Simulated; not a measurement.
# MgO (Fm-3m): Cd_Mg, q = −1, part 2 of 2

Wanted: the geometry of Cd_Mg at charge −1 in MgO (Fm-3m), and the states that it brings. We take a cell of 54 host atoms with 1 Mg taken out and 1 Cd put in.

Plane-wave PAW DFT, r2SCAN; relaxation and single points of a defect supercell at fixed charge in a uniform background.

So far: Set-up; Geometry, r2SCAN.

## Step 3: Single point

Level of this step: plane-wave PAW DFT, r2SCAN; single point of a charged defect supercell on the structure relaxed with r2SCAN; PAW set soft_1.

Defect states can disperse in a cell of this size, so the energy is taken again at a 2×2×2 shifted mesh, on the relaxed structure. This run also reports how far each state near the gap is spread, and the spin density at the nuclei.

The sampling is now a 2×2×2 shifted mesh.

Contents of qm1_M1.point/input.yaml:

```yaml
crystal:
  checkpoint: "../qm1_M1.relax.run"
  host: checkpoint
total_charge: -1
basis:
  ecutwfc: 500
  xc_grid: 2
hamiltonian:
  xc: r2scan
  pseudopotentials: { kind: paw, paw: { folder: soft_1 } }
kpoints:
  mp_grid: { grid: [2, 2, 2], shift: [0.5, 0.5, 0.5] }
magnetization:
  spin_polarized: true
  initial_magnetization: 1
  spin_locking: { lock_magnetization: hard }
scf:
  occupations: { method: fermi_dirac, width: 0.01 }
  max_iter: 60
output:
  forces: true
  eigenvalues: true
  charged_corrections:
    epsilon: 3.24
    static_epsilon: 10.37
    defect_position: [0.666667, 0.666667, 0.333333]
  eigenstates: { localisation: true }
  populations: true
  efg: {}
  band_densities: [{ bands: [v1, v1] }, { bands: [c1, c1] }]
  write_density: true
  write_potential: true
  volumetric_format: npy
checkpoint:
  read: "../qm1_M1.relax.run"
  write: "../qm1_M1.point.run"
  compress: false
  write_wavefunctions: false
  write_every: 100000
```

Launch:

```
dft run input.yaml --threads 4 --pin off --max-ram 7536MiB --backend cpu --events-out ev --progress --plain --runs-dir out
```

Numbers of over 12 decimals in the logs are rounded to 6 here.

Log:

```text
[...]
crystal.checkpoint: the structure is that of <dir>, a `relax` run, at its step 5: its result, under r2scan at a charge of -1 e; 54 atoms read, 0 with a starting moment; crystal.structure_sha256 for this input is
Cd: output.efg is read without spin–orbit coupling, which moves field gradients at and beside such atoms by some per cent and up to a factor of two; PAW files take it under magnetization.noncollinear and magnetization.spin_orbit
[...]
Crystal: 54 atoms, lattice volume = 502.776 Å³
Basis set: ecut = 500 eV, 12675 PW (Γ), exchange–correlation on 144×144×144 points (8 copies of the dense FFT grid, shifted against one another)
Bands: 276, of which v1, the nominal top of the filled ones, is band 222 counted from 1 (221 counted from 0)
Symmetry: 1 space group operations
[...]
k-points: 4 of 8 (time reversal used)
[...]
Stability of the state it starts from, as read at its close in the collinear treatment: not read, because the mixer in use, unlike msr1, does not test its closes by its own steps (another_mixer); its run was given moments
Starting moments: Σ|m| = 1 μB on 54 of 54 sites; this step starts from the density that it was given
[...]
SCF iter  11: F=-73777.927945 eV  HF=-73777.927945 eV  |F-HF|=2.76e-9  |Δ(HF+E_count)|=   1.79e-8  Δρ=7.10e-7 (↑7.06e-7 ↓7.10e-7)  dr2=3.94e-9  dr2_τ=1.60e-10  dr2_m=1.25e-10  M=1.000 μB ∫|m|=1.054 μB  ethr=9.90e-12  ⟨swp⟩=6.1  Hψ=10237  notcnv=0
SCF 1 converged in 11 iterations: F = -73777.927945 eV  dr2 = 3.94e-9
[...]
this state was not tested for a lower state beside it, because the mixer in use, unlike msr1, does not test its closes by its own steps (another_mixer; see scf.mixing.algorithm and scf.lower_state_search)
SCF converged after 11 iterations
Magnetization: 1.0000 μB (222.0000 up, 221.0000 down)
Absolute magnetization: 1.0588 μB (∫|ρ↑−ρ↓|, with the PAW one-centre terms)
[...]
Per-site moments (μB) at R_I (Å): [(0.00283444, 0.812799), (0.00609644, 0.864971), (0.00158274, 0.866274), [... 51 left out ...]
Free energy (F): -73777.927945 eV
[...]
Internal energy: -73777.927945 eV  (E = F + TS)
E sigma→0 (E₀):  -73777.927945 eV
Fermi energy:    14.099333 (↑ 14.811448, ↓ 11.227358) eV
[...]
--- Forces (eV/Å), atoms counted from 1 ---
  atom   1  Mg     0.00261572     0.00326337    -0.07345371
  atom   2  O     -0.01401171    -0.01593851     0.00890444
  [... 6 atoms left out ...]
  atom   9  Mg     0.11479129    -0.11614939    -0.00125165
  [... 18 atoms left out ...]
  atom  28  O      0.02320514     0.02038055    -0.45403822
  [... 3 atoms left out ...]
  atom  32  O      0.03485735    -0.45386799     0.02091070
  [... 1 atom left out ...]
  atom  34  O      0.45610060    -0.03609442    -0.02306095
  [... 9 atoms left out ...]
  atom  44  O     -0.45645746     0.03376090     0.02374719
  [... 1 atom left out ...]
  atom  46  O     -0.03510277     0.45702892    -0.02218594
  atom  47  Mg     0.00117574    -0.11173335     0.11229698
  [... 2 atoms left out ...]
  atom  50  O     -0.02308653    -0.02301058     0.45515365
  atom  51  Cd     0.00061828    -0.00281309    -0.00027164
  [... 1 atom left out ...]
  atom  53  Mg    -0.10310171    -0.10316877     0.00638052
  [... 1 atom left out ...]
  max |Σ_I F_I| component: 3.32e-2 eV/Å
--- PAW observables at the nuclei: V_zz in 10²¹ V/m², potentials from the cell's mean, atoms counted from 1 ---
  [... 16 lines on atoms farther from the defect left out ...]
  atom   9  Mg V_zz =    -0.314136   η = 0.6214   by run symmetry: allowed
            electrostatic potential = -1105.966516 V   contact ρ = 7811.763600 e/Å³   contact ρ_s (e/Å³): all electrons +0.239044, valence +0.233455
  [... 36 lines on atoms farther from the defect left out ...]
  atom  28  O  V_zz =    -0.634294   η = 0.0094   by run symmetry: allowed
[...]
atom  32  O  V_zz =    -0.633868   η = 0.0100   by run symmetry: allowed
[...]
atom  34  O  V_zz =    -0.632421   η = 0.0114   by run symmetry: allowed
[...]
atom  44  O  V_zz =    -0.632407   η = 0.0127   by run symmetry: allowed
[...]
atom  46  O  V_zz =    -0.631286   η = 0.0083   by run symmetry: allowed
[...]
atom  47  Mg V_zz =    -0.320461   η = 0.5692   by run symmetry: allowed
[...]
atom  50  O  V_zz =    -0.631998   η = 0.0071   by run symmetry: allowed
[...]
atom  51  Cd V_zz =    -0.108583   η = 0.2540   by run symmetry: allowed
[...]
atom  53  Mg V_zz =    -0.351673   η = 0.4010   by run symmetry: allowed
[...]
--- Charged-cell corrections in eV (Makov–Payne, q = -1.000 e, ε = 3.240 of the electrons, 10.370 with the ions) ---
[...]
E_corr1          = +0.807157  (monopole, q²α_M/2εL)
  F Makov-Payne    = n/a  (the rows are of the electrons' constant alone; dft place-levels tells what screens the charge)
[...]
--- Band table (eV; the first three rows and the last of 8) ---
[...]
[... further k-points left out ...]
--- Löwdin populations: 54 sites ---
  site symbol       q [e]    m [muB]
     0     Mg      8.4422     0.0077
     1      O      7.4353     0.0075
  [... 6 atoms left out ...]
     8     Mg      8.4566     0.0149
  [... 18 atoms left out ...]
    27      O      7.4186     0.0438
  [... 3 atoms left out ...]
    31      O      7.4186     0.0438
  [... 1 atom left out ...]
    33      O      7.4186     0.0438
  [... 9 atoms left out ...]
    43      O      7.4186     0.0438
  [... 1 atom left out ...]
    45      O      7.4185     0.0438
    46     Mg      8.4565     0.0148
  [... 2 atoms left out ...]
    49      O      7.4186     0.0438
    50     Cd     18.8561     0.3027
  [... 1 atom left out ...]
    52     Mg      8.4570     0.0158
  [... 1 atom left out ...]
  spilling = 0.008621 (of n_electrons = 443.000000)
--- Band densities, each state counted as filled ---
  window                                       electrons  max residual (eV)  cut levels
  bands: [v1, v1]                    1.000000 + 1.000000             1.8e-4           0
  bands: [c1, c1]                    1.000000 + 1.000000             1.7e-4           0
```

Wall time 2.5 min (4 threads of Arm Neoverse V2, shared host); peak memory 4 GiB.

The column dr2 measures how far the density is from self-consistency, as an energy; F and HF (Harris–Foulkes) agree once it is small.

Under r2SCAN at a 2×2×2 shifted mesh the largest force component on this structure is 0.46 eV/Å, so it isn't at rest in these settings.

States next to the filling edge at the first k-point, on the run's own zero (eigenstates.tsv). The participation number counts the atoms that a state is spread over, of 54; bands count from 0.

| spin | band | energy (eV) | occupation | participation | largest share on | share |
| --- | --- | --- | --- | --- | --- | --- |
| down | 215 | 7.729 | 1.00 | 26.6 | O50 | 0.07 |
| down | 216 | 7.729 | 1.00 | 26.5 | O54 | 0.06 |
| down | 217 | 8.030 | 1.00 | 27.8 | O44 | 0.05 |
| down | 218 | 8.031 | 1.00 | 27.7 | O28 | 0.05 |
| down | 219 | 8.529 | 1.00 | 8.1 | O34 | 0.17 |
| down | 220 | 8.530 | 1.00 | 8.1 | O50 | 0.21 |
| down | 221 | 13.902 | 0.00 | 37.8 | Cd51 | 0.09 |
| down | 222 | 15.554 | 0.00 | 23.3 | Cd51 | 0.15 |
| down | 223 | 16.315 | 0.00 | 44.2 | Cd51 | 0.06 |
| down | 224 | 16.682 | 0.00 | 34.2 | Cd51 | 0.07 |
| down | 225 | 16.686 | 0.00 | 34.4 | Cd51 | 0.07 |
| up | 216 | 7.698 | 1.00 | 27.0 | O54 | 0.06 |
| up | 217 | 7.990 | 1.00 | 28.7 | O44 | 0.05 |
| up | 218 | 7.990 | 1.00 | 28.7 | O28 | 0.05 |
| up | 219 | 8.396 | 1.00 | 8.5 | O34 | 0.17 |
| up | 220 | 8.397 | 1.00 | 8.5 | O50 | 0.20 |
| up | 221 | 13.682 | 1.00 | 27.6 | Cd51 | 0.13 |
| up | 222 | 15.316 | 0.00 | 25.5 | Cd51 | 0.14 |
| up | 223 | 16.193 | 0.00 | 42.6 | Cd51 | 0.06 |
| up | 224 | 16.487 | 0.00 | 27.7 | Cd51 | 0.10 |
| up | 225 | 16.491 | 0.00 | 27.9 | Cd51 | 0.10 |
| up | 226 | 16.655 | 0.00 | 46.8 | Cd51 | 0.05 |

Löwdin populations of the atoms near the centre, and their excess over far atoms of the same element, which can also hold differences between inequivalent host sites (the log counts sites from 0):

| atom | distance from the centre (Å) | electrons | excess |
| --- | --- | --- | --- |
| Cd51 | 0.01 | 18.856 | - |
| O46 | 2.25 | 7.419 | -0.017 |
| O34 | 2.26 | 7.419 | -0.017 |
| O28 | 2.26 | 7.419 | -0.017 |
| O50 | 2.26 | 7.419 | -0.017 |
| O44 | 2.26 | 7.419 | -0.017 |
| O32 | 2.27 | 7.419 | -0.017 |
| Mg47 | 2.98 | 8.456 | 0.013 |

The largest moments in the atoms' spheres: Cd51 0.07, O28 0.05, O46 0.05, O34 0.05, O44 0.05, O32 0.05 μB.

Isotropic hyperfine couplings from the contact spin densities (Fermi contact term with core polarisation, no dipolar part), the largest:

| atom | isotope | distance from the centre (Å) | contact spin density (e/Å³) | A (MHz) |
| --- | --- | --- | --- | --- |
| Cd51 | 111Cd | 0.01 | 42.4 | -5988.7 |
| O28 | 17O | 2.26 | 1.75 | -157.5 |
| O46 | 17O | 2.25 | 1.75 | -157.4 |
| O44 | 17O | 2.26 | 1.75 | -157.4 |
| O34 | 17O | 2.26 | 1.75 | -157.4 |
| O32 | 17O | 2.27 | 1.75 | -157.4 |
| O50 | 17O | 2.26 | 1.75 | -157.3 |
| O26 | 17O | 3.65 | 0.421 | -37.8 |
| O52 | 17O | 3.64 | 0.420 | -37.8 |
| O8 | 17O | 3.64 | 0.382 | -34.3 |

Spin density in the ac plane at fractional y = 0.667, through the centre, with atoms of Mg and Cd within 0.45 Å of it.

Values in units of 1e-2 e/Å³, 13 rows by 16 columns, each cell a mean:
```
0.1 0.0 0.0 0.0 0.0 0.0 0.0 0.1 0.1 0.1 0.0 0.1 0.1 0.1 0.1 0.1
0.0 0.0 0.0 0.0 0.0 0.0 0.1 0.1 0.0 0.0 0.1 0.1 0.1 0.1 0.0 0.1
0.0 0.0 0.0 0.0 0.0 0.1 0.0 0.0 0.1 0.1 0.1 0.0 0.0 0.1 0.1 0.1
0.0 0.0 0.0 0.0 0.0 0.1 0.1 0.1 0.1 0.1 0.1 0.0 0.1 0.1 0.0 0.0
0.0 0.0 0.1 0.1 0.1 0.1 0.1 0.2 0.2 0.2 0.1 0.1 0.1 0.1 0.1 0.0
0.0 0.0 0.1 0.0 0.1 0.1 0.2 0.5 0.5 0.5 0.5 0.3 0.1 0.1 0.1 0.1
0.1 0.0 0.1 0.1 0.1 0.1 0.3 0.8 1.8 2.2 1.9 1.1 0.3 0.2 0.1 0.1
0.1 0.0 0.0 0.1 0.1 0.1 0.3 0.8 2.4 1.4 0.6 1.9 1.5 0.5 0.2 0.1
0.1 0.0 0.1 0.1 0.0 0.1 0.2 0.7 2.0 1.2 2.4 0.9 2.1 1.4 0.4 0.1
0.1 0.1 0.1 0.0 0.1 0.1 0.1 0.3 0.7 2.0 1.4 0.3 2.1 1.9 0.6 0.2
0.1 0.1 0.1 0.0 0.0 0.1 0.1 0.1 0.2 0.6 1.5 2.1 2.2 1.5 0.6 0.2
0.1 0.1 0.0 0.1 0.0 0.1 0.1 0.1 0.1 0.2 0.3 0.6 0.6 0.6 0.4 0.2
0.1 0.1 0.0 0.1 0.0 0.0 0.0 0.1 0.1 0.1 0.1 0.1 0.2 0.2 0.2 0.0
```
Columns run along a (8.9 Å), rows up along c (8.9 Å). Atoms in or near the plane, at fractional coordinates: Mg at (0.00, 0.00), Mg at (0.00, 0.33), Mg at (0.00, 0.67), Mg at (0.33, 0.00), Mg at (0.33, 0.33), Mg at (0.33, 0.67), Mg at (0.67, 0.00), Cd at (0.67, 0.33), Mg at (0.67, 0.67).

Valence density in the ac plane at fractional y = 0.667, through the centre, with atoms of Mg and Cd within 0.45 Å of it. It is the smooth field of the valence electrons, not physical close to the nuclei.

Ten steps, logarithmic in the rise over the least value, from '_' (0 e/Å³) to '@' (25 e/Å³), each cell a mean:
```
@@%%--________++%%%%==________--%%@@**..______..**
++++::__________==++--__________--++==__________..
__________________________________________________
__________________________________________________
__________________________________________________
..__________..::::____________::::____________..::
**::________--####==________..**##++..________++##
@@**..______--%%@@%%::________##@@@@++________++@@
@@##--________++%%%%==________--%%@@**..______..**
==++::__________--++::__________::++==__________..
__________________________________________________
__________________________________________________
____________________________..::..________________
..__________..::..________..--++++--..________..::
**::________--####==______..++##%%##==..______++##
@@##..______--%%@@%%::____..==%%@@@@##--______++@@
@@%%--________++%%%%==______::**%%@@%%==..____..**
==++::________..==++::________::++##**==..______..
________________________________..----::..________
____________________________________..____________
__________________________________________________
..__________..::..____________::::____________..::
**::________--####==________..**##++..________++##
@@##..______--%%@@%%::________##@@@@++________++@@
```
Columns run along a (8.9 Å), rows up along c (8.9 Å). Atoms in or near the plane, at fractional coordinates: Mg at (0.00, 0.00), Mg at (0.00, 0.33), Mg at (0.00, 0.67), Mg at (0.33, 0.00), Mg at (0.33, 0.33), Mg at (0.33, 0.67), Mg at (0.67, 0.00), Cd at (0.67, 0.33), Mg at (0.67, 0.67).

Electrostatic potential energy in the ac plane at fractional y = 0.667, through the centre, with atoms of Mg and Cd within 0.45 Å of it. With pseudopotentials it is smooth inside the atoms' cores, unlike the true potential.

Ten even steps from '_' (-74 eV) to '@' (12 eV), each cell a mean:
```
__..**@@@@@@%%==____++%%@@@@@@**..__--%%@@@@@@%%--
++==##@@@@@@@@%%**==**%%@@@@@@@@##==++%%@@@@@@@@%%
@@%%%%@@@@@@@@@@@@%%%%@@@@@@@@@@@@%%%%@@@@@@@@@@@@
@@@@@@@@@@@@@@@@@@@@@@@@@@@@@@@@@@@@@@@@@@@@@@@@@@
@@@@@@@@@@@@@@@@@@@@@@@@@@@@@@@@@@@@@@@@@@@@@@@@@@
%%@@@@@@@@@@%%####@@@@@@@@@@%%####%%@@@@@@@@%%####
--##@@@@@@@@**::::**@@@@@@@@##--..==%%@@@@@@%%==..
__--%%@@@@@@**..__..##@@@@@@%%::____++@@@@@@%%++__
__..**@@@@@@%%==____++%%@@@@@@**..__--%%@@@@@@##--
++++##@@@@@@@@%%**==**%%@@@@@@@@##++++%%@@@@@@@@%%
@@%%@@@@@@@@@@@@@@%%%%@@@@@@@@@@@@%%%%@@@@@@@@@@@@
@@@@@@@@@@@@@@@@@@@@@@@@@@@@@@@@@@@@@@@@@@@@@@@@@@
@@@@@@@@@@@@@@@@@@@@@@@@@@@@@@%%@@@@@@@@@@@@@@@@@@
%%@@@@@@@@@@%%##%%@@@@@@@@@@######%%@@@@@@@@@@####
--##@@@@@@@@**::::**@@@@@@%%##******##@@@@@@%%++..
__--%%@@@@@@**..__..##@@@@@@##**++****%%@@@@%%++__
__..**@@@@@@%%==____++%%@@@@%%##******##@@@@@@%%--
++++##@@@@@@@@%%**==**%%@@@@@@%%##****##@@@@@@@@%%
@@%%@@@@@@@@@@@@@@%%%%@@@@@@@@@@@@%%%%%%@@@@@@@@@@
@@@@@@@@@@@@@@@@@@@@@@@@@@@@@@@@@@@@@@@@@@@@@@@@@@
@@@@@@@@@@@@@@@@@@@@@@@@@@@@@@@@@@@@@@@@@@@@@@@@@@
%%@@@@@@@@@@%%####@@@@@@@@@@%%####%%@@@@@@@@@@####
--##@@@@@@@@**::::**@@@@@@@@##--::++%%@@@@@@%%++::
__--%%@@@@@@**..__..##@@@@@@%%::____++@@@@@@%%++__
```
Columns run along a (8.9 Å; values clipped at the 3rd and 97th percentile), rows up along c (8.9 Å). Atoms in or near the plane, at fractional coordinates: Mg at (0.00, 0.00), Mg at (0.00, 0.33), Mg at (0.00, 0.67), Mg at (0.33, 0.00), Mg at (0.33, 0.33), Mg at (0.33, 0.67), Mg at (0.67, 0.00), Cd at (0.67, 0.33), Mg at (0.67, 0.67).

From the caveats of place-levels on the r2SCAN run of this state at a 2×2×2 shifted mesh, each cut to its opening words:

- charge −1 (1 μB): it parts from the run at its places by a charge that spreads by about 1.4 Å along one vector (1.3 Å or more is wide), by its potential at epsilon 3.24, taken [...]
- charge −1 (1 μB): a band-filling correction moves a carrier to the host's band edge, which changes its energy by -0.617 eV
- charge −1 (1 μB): its alignment with the host at atomic sites is doubtful: the cell is too small to show whether the defect's potential has decayed: take a larger one
- charge −1 (1 μB): the host's ions (past the first shell or, of a walk that freed a part, those that it held) aren't shown at rest: they stand up to 0.024 Å off their sites, 0.34 [...]
- charge −1 (1 μB): its moments are held at its close (magnetization.spin_locking), by a field of 0.197 eV a Bohr magneton, and its energy and levels are of the state that this [...]
- charge −1 (1 μB): flagged: stability check not made

## Step 4: Results

| Quantity | Value |
| --- | --- |
| charge | −1 |
| total moment | 1.00 μB, locked in the input |
| energy gained in the first finished relaxation of this state as set up | 1.92 eV, from the randomly displaced start |
| largest displacement from the ideal sites | 0.16 Å |
| neighbours of Cd51 | O 2.26, O 2.26, O 2.26, O 2.26, O 2.26, O 2.26 Å |
| move of Cd51 off its site | 0.00 Å |
| states at the filling edge | highest filled above lowest empty |

What this shows: At charge −1 the cell relaxes by 1.92 eV from its start (a figure that depends in part on that start) in its first finished relaxation; after the last one (r2SCAN) atoms stand up to 0.16 Å from the ideal sites. place-levels (r2SCAN) holds charge −1 at 1 μB, and puts (0/−1) at 5.75 eV (with band filling) above the valence top, with a gap of 5.68 eV. The energy fell by 1.922 eV from the randomly displaced start; against the sites as typed, O46 ends farthest off, by 0.16 Å, once the mean shift is taken out. Against a neutral run at the same places, place-levels reads the difference in charge as wide (1.42 Å where it is widest against the cell, wide from 1.26 Å); the carrier so read can be that of either run. Under r2SCAN at a 2×2×2 shifted mesh, the highest filled level lies above the lowest empty one, over k-points or spin channels, under a smearing of 0.01 eV. Under r2SCAN at a 2×2×2 shifted mesh, the place-levels run that reads this state adds a band-filling term of -0.62 eV, which it does where it finds carriers beyond a band edge of the host. Under r2SCAN the spin or a carrier reads as spread out; as far as it is, those hyperfine couplings shrink as the cell grows and aren't those of a centre alone. Keep in mind: the images are only 8.9 Å apart; r2SCAN makes the gap too small and tends to spread out bound carriers; spin–orbit coupling, which can matter with heavy atoms, is left out; force components of up to 0.46 eV/Å remain in a run at the final settings.

[Logs are printed without paths, hosts, clocks, repeated set-up lines and the standing remarks that a program may print on its own settings, such as how far it seeks lower states.]

[Hosts, paths, dates, database ids (printed as entryN), source tags and the programs' standing remarks are cut or masked in the printed files.]

[A defect's name tells the site on which it was built; relaxed atoms can leave that site.]

[For some hosts the program warned that the k-mesh of the response run may be too coarse for force constants and the static dielectric constant; such warnings are not shown here.]
